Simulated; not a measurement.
# Zr_Be in BeH2 (Ibam), charge +1

How does the lattice of BeH2 (Ibam) respond to Zr_Be at charge +1, and which states lie at the filling edge? The model is a cell of 72 host atoms with 1 Be taken out and 1 Zr put in.

Main program and level: unnamed code; plane-wave PAW DFT, PBEsol; relaxation and single points of a defect supercell at fixed charge in a uniform background.

## Step 1: The structure

The cell holds 72 atoms: 23 Be, 1 Zr and 48 H. Cell: a = 11.554 Å, b = 8.530 Å, c = 9.624 Å, α = 78.8°, β = 46.4°, γ = 54.8°. It derives from BeH2 (space group Ibam). Nearest the centre at fractional (0.125, 0.625, 0.875): Zr5 at 0.00 Å, H33 at 1.44 Å, H37 at 1.44 Å, H65 at 1.44 Å, H28 at 1.44 Å, Be10 at 2.44 Å, Be20 at 2.44 Å, Be13 at 2.44 Å. The cell carries charge +1.

Known beforehand: the electronic dielectric constant, (3.63, 3.74, 3.59), and the static one, (4.37, 5.16, 5.26), computed on the host (DFPT, PBEsol).

The cell's shortest repeat is 8.0 Å.

Spin is on, and the cell's moment is fixed at 1 μB.

## Step 2: Geometry, PBEsol

Each atom starts 0.08 Å or so off its site in a random direction: a symmetric start keeps its symmetry, and would miss off-centre moves and Jahn–Teller distortions. Forces are taken at the zone centre alone. The cell holds 1 electron fewer than the neutral one, with a uniform background that keeps it neutral on the whole. The electron count is odd, so at least one spin is unpaired; this run locks the moment at 1 μB.

Contents of qp1_M1.relax/input.yaml:

```yaml
crystal:
  lattice:
    - [0.0, 8.75658327, 7.53734062]
    - [3.99293485, 0.0, 7.53734062]
    - [3.99293485, 8.75658327, 0.0]
  atoms:
    - { symbol: Be, position: [0.125, 0.625, 0.375] }
    - { symbol: Be, position: [0.375, 0.875, 0.625] }
    - { symbol: Be, position: [0.625, 0.125, 0.875] }
    - { symbol: Be, position: [0.875, 0.375, 0.125] }
    - { symbol: Zr, position: [0.125, 0.625, 0.875] }
    - { symbol: Be, position: [0.375, 0.875, 0.125] }
    - { symbol: Be, position: [0.625, 0.125, 0.375] }
    - { symbol: Be, position: [0.875, 0.375, 0.625] }
    - { symbol: Be, position: [0.02468749, 0.47531251, 0.64340648] }
    - { symbol: Be, position: [0.27468749, 0.72531251, 0.89340648] }
    - { symbol: Be, position: [0.52468749, 0.97531251, 0.14340648] }
    - { symbol: Be, position: [0.77468749, 0.22531251, 0.39340648] }
    - { symbol: Be, position: [0.14340648, 0.35659352, 0.02468749] }
    - { symbol: Be, position: [0.39340648, 0.60659352, 0.27468749] }
    - { symbol: Be, position: [0.64340648, 0.85659352, 0.52468749] }
    - { symbol: Be, position: [0.89340648, 0.10659352, 0.77468749] }
    - { symbol: Be, position: [0.10659352, 0.89340648, 0.22531251] }
    - { symbol: Be, position: [0.35659352, 0.14340648, 0.47531251] }
    - { symbol: Be, position: [0.60659352, 0.39340648, 0.72531251] }
    - { symbol: Be, position: [0.85659352, 0.64340648, 0.97531251] }
    - { symbol: Be, position: [0.22531251, 0.77468749, 0.60659352] }
    - { symbol: Be, position: [0.47531251, 0.02468749, 0.85659352] }
    - { symbol: Be, position: [0.72531251, 0.27468749, 0.10659352] }
    - { symbol: Be, position: [0.97531251, 0.52468749, 0.35659352] }
    - { symbol: H, position: [0.16188844, 0.99211204, 0.24855818] }
    - { symbol: H, position: [0.41188844, 0.24211204, 0.49855818] }
    - { symbol: H, position: [0.66188844, 0.49211204, 0.74855818] }
    - { symbol: H, position: [0.91188844, 0.74211204, 0.99855818] }
    - { symbol: H, position: [0.00788796, 0.83811156, 0.40255866] }
    - { symbol: H, position: [0.25788796, 0.08811156, 0.65255866] }
    - { symbol: H, position: [0.50788796, 0.33811156, 0.90255866] }
    - { symbol: H, position: [0.75788796, 0.58811156, 0.15255866] }
    - { symbol: H, position: [0.24855818, 0.59744134, 0.66188844] }
    - { symbol: H, position: [0.49855818, 0.84744134, 0.91188844] }
    - { symbol: H, position: [0.74855818, 0.09744134, 0.16188844] }
    - { symbol: H, position: [0.99855818, 0.34744134, 0.41188844] }
    - { symbol: H, position: [0.09744134, 0.74855818, 0.99211204] }
    - { symbol: H, position: [0.34744134, 0.99855818, 0.24211204] }
    - { symbol: H, position: [0.59744134, 0.24855818, 0.49211204] }
    - { symbol: H, position: [0.84744134, 0.49855818, 0.74211204] }
    - { symbol: H, position: [0.21955135, 0.78044865, 0.46069923] }
    - { symbol: H, position: [0.46955135, 0.03044865, 0.71069923] }
    - { symbol: H, position: [0.71955135, 0.28044865, 0.96069923] }
    - { symbol: H, position: [0.96955135, 0.53044865, 0.21069923] }
    - { symbol: H, position: [0.21069923, 0.28930077, 0.46955135] }
    - { symbol: H, position: [0.46069923, 0.53930077, 0.71955135] }
    - { symbol: H, position: [0.71069923, 0.78930077, 0.96955135] }
    - { symbol: H, position: [0.96069923, 0.03930077, 0.21955135] }
    - { symbol: H, position: [0.03044865, 0.46955135, 0.78930077] }
    - { symbol: H, position: [0.28044865, 0.71955135, 0.03930077] }
    - { symbol: H, position: [0.53044865, 0.96955135, 0.28930077] }
    - { symbol: H, position: [0.78044865, 0.21955135, 0.53930077] }
    - { symbol: H, position: [0.03930077, 0.96069923, 0.78044865] }
    - { symbol: H, position: [0.28930077, 0.21069923, 0.03044865] }
    - { symbol: H, position: [0.53930077, 0.46069923, 0.28044865] }
    - { symbol: H, position: [0.78930077, 0.71069923, 0.53044865] }
    - { symbol: H, position: [0.15255866, 0.50144182, 0.25788796] }
    - { symbol: H, position: [0.40255866, 0.75144182, 0.50788796] }
    - { symbol: H, position: [0.65255866, 0.00144182, 0.75788796] }
    - { symbol: H, position: [0.90255866, 0.25144182, 0.00788796] }
    - { symbol: H, position: [0.00144182, 0.65255866, 0.58811156] }
    - { symbol: H, position: [0.25144182, 0.90255866, 0.83811156] }
    - { symbol: H, position: [0.50144182, 0.15255866, 0.08811156] }
    - { symbol: H, position: [0.75144182, 0.40255866, 0.33811156] }
    - { symbol: H, position: [0.24211204, 0.41188844, 0.84744134] }
    - { symbol: H, position: [0.49211204, 0.66188844, 0.09744134] }
    - { symbol: H, position: [0.74211204, 0.91188844, 0.34744134] }
    - { symbol: H, position: [0.99211204, 0.16188844, 0.59744134] }
    - { symbol: H, position: [0.08811156, 0.25788796, 0.00144182] }
    - { symbol: H, position: [0.33811156, 0.50788796, 0.25144182] }
    - { symbol: H, position: [0.58811156, 0.75788796, 0.50144182] }
    - { symbol: H, position: [0.83811156, 0.00788796, 0.75144182] }
  host:
    repeats: [1, 1, 1]
    atoms:
      - { symbol: Be, position: [0.125, 0.625, 0.375] }
      - { symbol: Be, position: [0.375, 0.875, 0.625] }
      # ... 70 more atoms of the perfect host
total_charge: 1
basis:
  ecutwfc: 420
  xc_grid: 2
hamiltonian:
  xc: pbesol
  pseudopotentials: { kind: paw, paw: { folder: soft_1 }, xc_functional: pbe }
kpoints:
  mp_grid: { grid: [1, 1, 1] }
magnetization:
  spin_polarized: true
  initial_magnetization: 1
  spin_locking: { lock_magnetization: hard }
scf:
  occupations: { method: fixed }
  max_iter: 80
output:
  forces: true
  charged_corrections:
    epsilon: [3.63, 3.74, 3.59]
    static_epsilon: [4.37, 5.16, 5.26]
    defect_position: [0.125, 0.625, 0.875]
relax:
  f_tol: 0.02
  max_steps: 80
  random_displacement: { amplitude: 0.08, seed: 4196 }
checkpoint:
  write: "../qp1_M1.relax.run"
  compress: false
  write_wavefunctions: true
  write_every: 100000
```

On the command line:

```sh
dft run input.yaml --threads 4 --pin off --max-ram 15073MiB --backend cpu --events-out ev --progress --plain --runs-dir out
```

Numbers of over 12 decimals in the logs are rounded to 6 here.

The program printed:

```text
[... repeated set-up lines and file paths are left out, and long positions are rounded to six places ...]
Engine: dft, aarch64-unknown-linux-gnu
Pseudopotentials: kind: paw
Pseudopotential: Be, paw, valence charge 2, recommended cutoff 420 eV (normal), soft_1/Be.paw
Pseudopotential: Zr, paw, valence charge 12, recommended cutoff 420 eV (normal), soft_1/Zr.paw
Pseudopotential: H, paw, valence charge 1, recommended cutoff 420 eV (normal), soft_1/H.paw
Functional definition: PBEsol
  exchange = pbesol_x
  correlation = pbesol_c
Crystal: 72 atoms, lattice volume = 527.078 Å³
Basis set: ecut = 420 eV, 10297 PW (Γ), exchange–correlation on 160×120×144 points (8 copies of the dense FFT grid, shifted against one another)
Bands: 125, of which v1, the nominal top of the filled ones, is band 53 counted from 1 (52 counted from 0)
Symmetry: 1 space group operations
k-points: 1
Non-local potential: Be, projectors of the file, l = 0: 2, l = 1: 2, l = 2: 1
Non-local potential: Zr, projectors of the file, l = 0: 3, l = 1: 2, l = 2: 2, l = 3: 1
Non-local potential: H, projectors of the file, l = 0: 2, l = 1: 1
PAW form: soft (Blöchl's): semilocal exchange-correlation on the pseudo side does not see the compensation charge
PAW frozen core: Be, regenerated for the run's functional, and the local potential with it (the file was generated under x = pbe(κ = 0.804, μ = 0.219515), c = pbe(β = 0.066725))
PAW frozen core: Zr, regenerated for the run's functional, and the local potential with it (the file was generated under x = pbe(κ = 0.804, μ = 0.219515), c = pbe(β = 0.066725))
PAW one-centre angular grid: Be, 110 points (default); XC on 64 Gauss nodes
PAW one-centre angular grid: Zr, 590 points (default); XC on 64 Gauss nodes
PAW one-centre angular grid: H, 110 points (default); XC on 64 Gauss nodes
Initial density: superposition of atomic densities (chi_scale 0.1, normalization cell, long waves kept (reshape's long-wave potential 0.08 eV rms))
Starting moments: Σ|m| = 1 μB on 72 of 72 sites
Initial wavefunctions: pseudopotential atomic-orbital guess
Functional: x = pbesol(κ = 0.804, μ = 0.123457), c = pbesol(β = 0.046)
SCF iter   1: F=—  HF=-6964.022064 eV  |F-HF|=—  |Δ(HF+E_count)|=         —  Δρ=4.73e-2 (↑4.73e-2 ↓4.72e-2)  dr2=4.07e1  dr2_m=1.50e-1  M=1.000 μB ∫|m|=1.019 μB  β_m=0.30  ethr=3.10e-3  ⟨swp⟩=5.0  Hψ=890  notcnv=0  defer=138
preconditioner: auto → Resta (q_TF=auto, 2.085 Å⁻¹)  ε∞=2.6  [insulator: Δε(μ)=0.547 eV  Ē_g=12.460 eV  n_scr=78 (ndim 8)  ℏωp=15.9 eV  f_vac=0.000  ε∞_Penn≈2.6]
spin=Collinear: Resta preconditioning applied to the charge; magnetization (m = ρ↑ − ρ↓) channel mixes plain (no charge-response kernel on spin).
SCF iter   2: F=—  HF=-6956.712693 eV  |F-HF|=—  |Δ(HF+E_count)|=    7.31e0  Δρ=3.30e-2 (↑3.27e-2 ↓3.30e-2)  dr2=2.02e1  dr2_m=7.42e-2  M=1.000 μB ∫|m|=1.021 μB  β_m=0.65  ethr=3.10e-3  ⟨swp⟩=2.0  Hψ=340  notcnv=0  defer=140
SCF iter   3: F=—  HF=-6949.722693 eV  |F-HF|=—  |Δ(HF+E_count)|=    6.99e0  Δρ=3.15e-3 (↑3.15e-3 ↓2.65e-3)  dr2=2.15e-1  dr2_m=2.22e-3  M=1.000 μB ∫|m|=1.081 μB  β_m=0.63  ethr=3.10e-3  ⟨swp⟩=3.0  Hψ=227  notcnv=0  defer=141
SCF iter   4: F=—  HF=-6949.723135 eV  |F-HF|=—  |Δ(HF+E_count)|=   4.42e-4  Δρ=1.49e-3 (↑1.49e-3 ↓1.42e-3)  dr2=2.96e-2  dr2_m=1.56e-4  M=1.000 μB ∫|m|=1.079 μB  β_m=0.81  ethr=2.05e-4  ⟨swp⟩=3.0  Hψ=382  notcnv=0  defer=141
SCF iter   5: F=—  HF=-6949.746022 eV  |F-HF|=—  |Δ(HF+E_count)|=   2.29e-2  Δρ=2.87e-4 (↑2.87e-4 ↓2.72e-4)  dr2=1.94e-3  dr2_m=2.82e-5  M=1.000 μB ∫|m|=1.084 μB  β_m=0.81  ethr=2.82e-5  ⟨swp⟩=2.0  Hψ=217  notcnv=0  defer=141
SCF iter   6: F=—  HF=-6949.747578 eV  |F-HF|=—  |Δ(HF+E_count)|=   1.56e-3  Δρ=7.17e-5 (↑6.93e-5 ↓7.17e-5)  dr2=1.06e-4  dr2_m=1.81e-6  M=1.000 μB ∫|m|=1.086 μB  β_m=0.90  ethr=1.85e-6  ⟨swp⟩=2.0  Hψ=353  notcnv=0  defer=141
SCF iter   7: F=—  HF=-6949.747696 eV  |F-HF|=—  |Δ(HF+E_count)|=   1.18e-4  Δρ=1.52e-5 (↑1.52e-5 ↓1.32e-5)  dr2=4.68e-6  dr2_m=7.13e-8  M=1.000 μB ∫|m|=1.086 μB  β_m=0.93  ethr=1.01e-7  ⟨swp⟩=2.0  Hψ=214  notcnv=0  defer=141
SCF iter   8: F=-6949.747703 eV  HF=-6949.747703 eV  |F-HF|=1.21e-7  |Δ(HF+E_count)|=   7.11e-6  Δρ=3.19e-6 (↑3.19e-6 ↓2.59e-6)  dr2=1.90e-7  dr2_m=4.21e-9  M=1.000 μB ∫|m|=1.086 μB  ethr=4.45e-9  ⟨swp⟩=3.0  Hψ=468  notcnv=0
SCF 1 converged in 8 iterations: F = -6949.747703 eV  dr2 = 1.90e-7
  greatest PAW one-centre occupation: 0.998 electrons in one spin orbital (limit 2), on the Zr atom at site 4 (counted from 0), in its partial waves of l = 0
relax step   1: F+E_penalty+E_count = -6949.74770331 eV  Δ(F+E_penalty+E_count) = +0.000e0 eV  max|allowed force component| = 8.844e0 eV/Å  Δτ_max = 0.0000 Å  (8 SCF iters, dr2 threshold 1.00e-5 eV, accepted)
[... the SCF cycles and remarks between the steps are left out from here to the last step ...]
relax step   2: F+E_penalty+E_count = -6956.37714978 eV  Δ(F+E_penalty+E_count) = -6.629e0 eV  max|allowed force component| = 3.497e0 eV/Å  Δτ_max = 0.1949 Å  (6 SCF iters, dr2 threshold 1.00e-4 eV, accepted)
relax step   3: F+E_penalty+E_count = -6959.51633105 eV  Δ(F+E_penalty+E_count) = -3.139e0 eV  max|allowed force component| = 9.552e-1 eV/Å  Δτ_max = 0.1927 Å  (6 SCF iters, dr2 threshold 1.00e-4 eV, accepted)
relax step   4: F+E_penalty+E_count = -6960.38832446 eV  Δ(F+E_penalty+E_count) = -8.720e-1 eV  max|allowed force component| = 1.746e-1 eV/Å  Δτ_max = 0.1860 Å  (6 SCF iters, dr2 threshold 6.81e-5 eV, accepted)
relax step   5: F+E_penalty+E_count = -6960.57893265 eV  Δ(F+E_penalty+E_count) = -1.906e-1 eV  max|allowed force component| = 2.203e-1 eV/Å  Δτ_max = 0.2000 Å  (7 SCF iters, dr2 threshold 1.91e-6 eV, accepted)
relax step   6: F+E_penalty+E_count = -6960.65499631 eV  Δ(F+E_penalty+E_count) = -7.606e-2 eV  max|allowed force component| = 3.568e-1 eV/Å  Δτ_max = 0.1966 Å  (7 SCF iters, dr2 threshold 3.03e-6 eV, accepted)
relax step   7: F+E_penalty+E_count = -6960.71540862 eV  Δ(F+E_penalty+E_count) = -6.041e-2 eV  max|allowed force component| = 2.036e-1 eV/Å  Δτ_max = 0.2000 Å  (6 SCF iters, dr2 threshold 1.00e-4 eV, accepted)
relax step   8: F+E_penalty+E_count = -6960.75308176 eV  Δ(F+E_penalty+E_count) = -3.767e-2 eV  max|allowed force component| = 1.589e-1 eV/Å  Δτ_max = 0.1031 Å  (6 SCF iters, dr2 threshold 1.35e-5 eV, accepted)
relax step   9: F+E_penalty+E_count = -6960.75268260 eV  Δ(F+E_penalty+E_count) = +3.992e-4 eV  max|allowed force component| = 1.250e-1 eV/Å  Δτ_max = 0.0718 Å  (6 SCF iters, dr2 threshold 8.22e-6 eV, rejected (line search))
SCF iter   1: F=—  HF=-6960.778464 eV  |F-HF|=—  |Δ(HF+E_count)|=         —  Δρ=2.11e-3 (↑2.08e-3 ↓2.11e-3)  dr2=5.76e-2  dr2_m=4.22e-4  M=1.000 μB ∫|m|=1.139 μB  β_m=0.30  ethr=5.36e-4  ⟨swp⟩=5.0  Hψ=449  notcnv=0  defer=141
SCF iter   2: F=—  HF=-6960.771026 eV  |F-HF|=—  |Δ(HF+E_count)|=   7.44e-3  Δρ=1.49e-3 (↑1.46e-3 ↓1.49e-3)  dr2=2.76e-2  dr2_m=2.15e-4  M=1.000 μB ∫|m|=1.138 μB  β_m=0.64  ethr=5.49e-5  ⟨swp⟩=1.5  Hψ=267  notcnv=0  defer=141
SCF iter   3: F=—  HF=-6960.764775 eV  |F-HF|=—  |Δ(HF+E_count)|=   6.25e-3  Δρ=1.34e-4 (↑1.34e-4 ↓1.08e-4)  dr2=5.48e-4  dr2_m=7.13e-6  M=1.000 μB ∫|m|=1.138 μB  β_m=0.60  ethr=2.63e-5  ⟨swp⟩=3.0  Hψ=220  notcnv=0  defer=141
SCF iter   4: F=—  HF=-6960.764667 eV  |F-HF|=—  |Δ(HF+E_count)|=   1.08e-4  Δρ=3.71e-5 (↑3.71e-5 ↓3.37e-5)  dr2=2.59e-5  dr2_m=7.58e-7  M=1.000 μB ∫|m|=1.138 μB  β_m=0.66  ethr=5.22e-7  ⟨swp⟩=2.0  Hψ=223  notcnv=0  defer=139
SCF iter   5: F=—  HF=-6960.764736 eV  |F-HF|=—  |Δ(HF+E_count)|=   6.95e-5  Δρ=1.14e-5 (↑1.14e-5 ↓1.02e-5)  dr2=1.74e-6  dr2_m=9.70e-8  M=1.000 μB ∫|m|=1.138 μB  β_m=0.75  ethr=2.47e-8  ⟨swp⟩=2.0  Hψ=221  notcnv=0  defer=134
SCF iter   6: F=—  HF=-6960.764738 eV  |F-HF|=—  |Δ(HF+E_count)|=   1.14e-6  Δρ=2.83e-6 (↑2.83e-6 ↓2.47e-6)  dr2=1.11e-7  dr2_m=5.26e-9  M=1.000 μB ∫|m|=1.138 μB  β_m=0.87  ethr=1.66e-9  ⟨swp⟩=2.5  Hψ=220  notcnv=0  defer=134
SCF iter   7: F=-6960.764738 eV  HF=-6960.764738 eV  |F-HF|=2.10e-9  |Δ(HF+E_count)|=   1.20e-7  Δρ=3.84e-7 (↑3.84e-7 ↓3.45e-7)  dr2=3.41e-9  dr2_m=5.76e-11  M=1.000 μB ∫|m|=1.138 μB  ethr=9.52e-11  ⟨swp⟩=3.5  Hψ=469  notcnv=0
SCF 10 converged in 7 iterations: F = -6960.764738 eV  dr2 = 3.41e-9
relax step  10: F+E_penalty+E_count = -6960.76473767 eV  Δ(F+E_penalty+E_count) = -1.166e-2 eV  max|allowed force component| = 8.323e-3 eV/Å  Δτ_max = 0.0350 Å  (7 SCF iters, accepted)
NSCF: frozen V_eff on 1 k-points
the band table was solved once a step of the walk had ended and its energy, with any forces and stress, was formed, with the checks that follow a solve (1663 applications of the Hamiltonian). They found nothing against the state; [...]
SCF converged after 7 iterations
Stability checked in part: among states of this total moment the steps that led to this state did not find it unstable. No probe was made; neither looks for a lower state of another moment (fixed_total_moment; see scf.lower_state_search)
Magnetization: 1.0000 μB (53.0000 up, 52.0000 down)
Absolute magnetization: 1.1393 μB (∫|ρ↑−ρ↓|, with the PAW one-centre terms)
Spin contamination: 0.0031 ħ² per cell (⟨S²⟩ above its minimum at these occupations)
Per-site moments (μB) at R_I (Å): [(0.000261212, 0.588793), (0.000575155, 0.590713), (0.000259973, 0.588723), [... 69 left out ...]
Free energy (F): -6960.764738 eV
Harris-Foulkes:  -6960.764738 eV  (|F-HF|=2.10e-9)
Internal energy: -6960.764738 eV  (E = F + TS)
E sigma→0 (E₀):  -6960.764738 eV
Fermi energy:    2.167601 (↑ 2.167601, ↓ 0.050926) eV
--- Per-component energies (eV) ---
  E_band       = -514.674865
  E_kinetic    = 1428.468940
  E_local      = -2199.941814  (includes V_loc(G=0)·N_el)
  E_nonlocal   = 194.075074
  E_hartree    = 706.359803
  E_xc         = -1021.688738
  E_vxc        = -1183.376333  (∫ρ·V_xc dr)
  E_paw        = -4241.133298  (= ΣΔE_a)
  E_vpaw       = -166.570671  (= ΣTr[D̂ρ^β])
  E_aug_tail   = -0.049092  (compensation charges beyond the density's cutoff)
  E_ewald      = -1827.240552
  E_core_change = 0.384941  (= ΣΔE_core)
  E_smearing   = -0.000000  (= −TS)
  E_closure    = -0.000000  (closes the sum)
  E_deformation_potential = 9.806749  (in the stress; not in F)
  Σ components = -6960.764738   (vs F -6960.764738, Δ=0.00e0)
--- Forces (eV/Å), atoms counted from 1 ---
  atom   1  Be     0.00023420     0.00292097     0.00120862
  atom   2  Be    -0.00100443     0.00142116    -0.00496044
  [... 2 atoms left out ...]
  atom   5  Zr    -0.00338581    -0.00212852     0.00262731
  [... 4 atoms left out ...]
  atom  10  Be     0.00346779    -0.00032900    -0.00156637
  [... 2 atoms left out ...]
  atom  13  Be     0.00182241     0.00184796     0.00367940
  [... 6 atoms left out ...]
  atom  20  Be     0.00143874    -0.00267726     0.00195645
  atom  21  Be     0.00583824    -0.00387941    -0.00389864
  [... 6 atoms left out ...]
  atom  28  H      0.00030805     0.00248489     0.00206744
  [... 4 atoms left out ...]
  atom  33  H     -0.00715451     0.00349881     0.00113899
  [... 3 atoms left out ...]
  atom  37  H      0.00038008    -0.00393772    -0.00421119
  [... 8 atoms left out ...]
  atom  46  H     -0.00083714    -0.00278867    -0.00015357
  [... 18 atoms left out ...]
  atom  65  H     -0.00544082    -0.00243254    -0.00003826
  [... 7 atoms left out ...]
  max |Σ_I F_I| component: 1.19e-5 eV/Å
--- Charged-cell corrections in eV (Makov–Payne, q = +1.000 e, ε = [4.370, 5.160, 5.260]) ---
  F (periodic)     = -6960.764738  (uncorrected; the corrections below are reported, never added to it)
  E_corr1          = +0.519482  (monopole, q²α_M/2ε̄L, of the cell on which ε is isotropic)
  F Makov-Payne    = -6960.245256  (F + E_corr1; no measured alignment; for a localised charge, not one spread in a band: unchecked)
  no potential alignment in this run, which stands beside a crystal: run the host's input off dft write-host-input, and read the two finished runs by dft place-levels (neither reads a slab, a wire or a sheet, whose cell leaves a vacuum)
--- Band table (eV) ---
  k-point 0 ↑: bands = ["-47.0537", "-25.2535", "-25.2332", "-25.1483", [... 117 left out ...] "12.7142", "12.8700", "13.1366", "13.2063"]
  k-point 0 ↓: bands = ["-46.7396", "-25.0512", "-24.8718", "-24.5772", [... 117 left out ...] "12.7432", "12.9004", "13.1579", "13.2215"]
--- Relaxed structure (10 steps of the walk, 9 accepted, 0 SCFs on fresh bases) ---
  F+E_penalty+E_count = -6960.76473767 eV   max|allowed force component| = 8.323e-3 eV/Å
  atoms:
    - { symbol: Be, position: [0.126895, 0.627212, 0.373817] }
    - { symbol: Be, position: [0.376335, 0.881790, 0.627565] }
    [... 2 atoms left out ...]
    - { symbol: Zr, position: [0.059017, 0.690265, 0.940425] }
    [... 4 atoms left out ...]
    - { symbol: Be, position: [0.276315, 0.750602, 0.914752] }
    [... 2 atoms left out ...]
    - { symbol: Be, position: [0.156859, 0.334818, 0.003613] }
    [... 6 atoms left out ...]
    - { symbol: Be, position: [0.806770, 0.665104, 1.001655] }
    - { symbol: Be, position: [0.253873, 0.753302, 0.585073] }
    [... 6 atoms left out ...]
    - { symbol: H, position: [0.806705, 0.823645, 1.031878] }
    [... 4 atoms left out ...]
    - { symbol: H, position: [0.280818, 0.574913, 0.644493] }
    [... 3 atoms left out ...]
    - { symbol: H, position: [0.087818, 0.780518, 1.073021] }
    [... 8 atoms left out ...]
    - { symbol: H, position: [0.409245, 0.552685, 0.772050] }
    [... 18 atoms left out ...]
    - { symbol: H, position: [0.248443, 0.394300, 0.825178] }
    [... 7 atoms left out ...]
```

Elapsed: 37 s, on 4 threads of Arm Neoverse V1, shared host; peak memory 0.85 GiB; 2.4 min of CPU time.

The steps of the relaxation:

```csv
step,energy less that of the first step (eV),largest force component (eV/Å)
1,0.0000,8.8443
2,-6.6294,3.4968
3,-9.7686,0.9552
4,-10.6406,0.1746
5,-10.8312,0.2203
6,-10.9073,0.3568
7,-10.9677,0.2036
8,-11.0054,0.1589
9,-11.0050,0.1250
10,-11.0170,0.0083
```

Relaxation step 9 was tried and not accepted.

The atoms that moved most (Å, from the sites as typed, ahead of the random displacement, the mean shift of all atoms taken out):

```csv
atom,dx,dy,dz,length
H28,0.454,-0.626,-0.174,0.793
H37,0.446,0.627,0.173,0.789
Zr5,0.517,-0.002,-0.001,0.517
H47,0.066,-0.206,-0.408,0.462
H50,0.063,0.207,0.402,0.457
H53,-0.201,0.025,-0.393,0.442
H44,-0.201,-0.026,0.391,0.440
H49,0.266,-0.011,0.291,0.394
```

The largest force component ends at 0.0083 eV/Å, within the tolerance of 0.02 eV/Å. The energy fell by 11.02 eV, counted from the randomly displaced start.

Neighbours of Zr5 at the end:

```csv
atom,distance (Å)
H28,1.896
H37,1.896
H33,1.940
H65,1.940
H53,2.167
H44,2.168
H67,2.521
H35,2.521
H49,2.555
H46,2.568
```

(Continued in part 2 of 2.)

[Logs are printed without paths, hosts, clocks, repeated set-up lines and the standing remarks that a program may print on its own settings, such as how far it seeks lower states.]

[Hosts, paths, dates, database ids (printed as entryN), source tags and the programs' standing remarks are cut or masked in the printed files.]

[A defect's name tells the site on which it was built; relaxed atoms can leave that site.]

[For some hosts the program warned that the k-mesh of the response run may be too coarse for force constants and the static dielectric constant; such warnings are not shown here.]
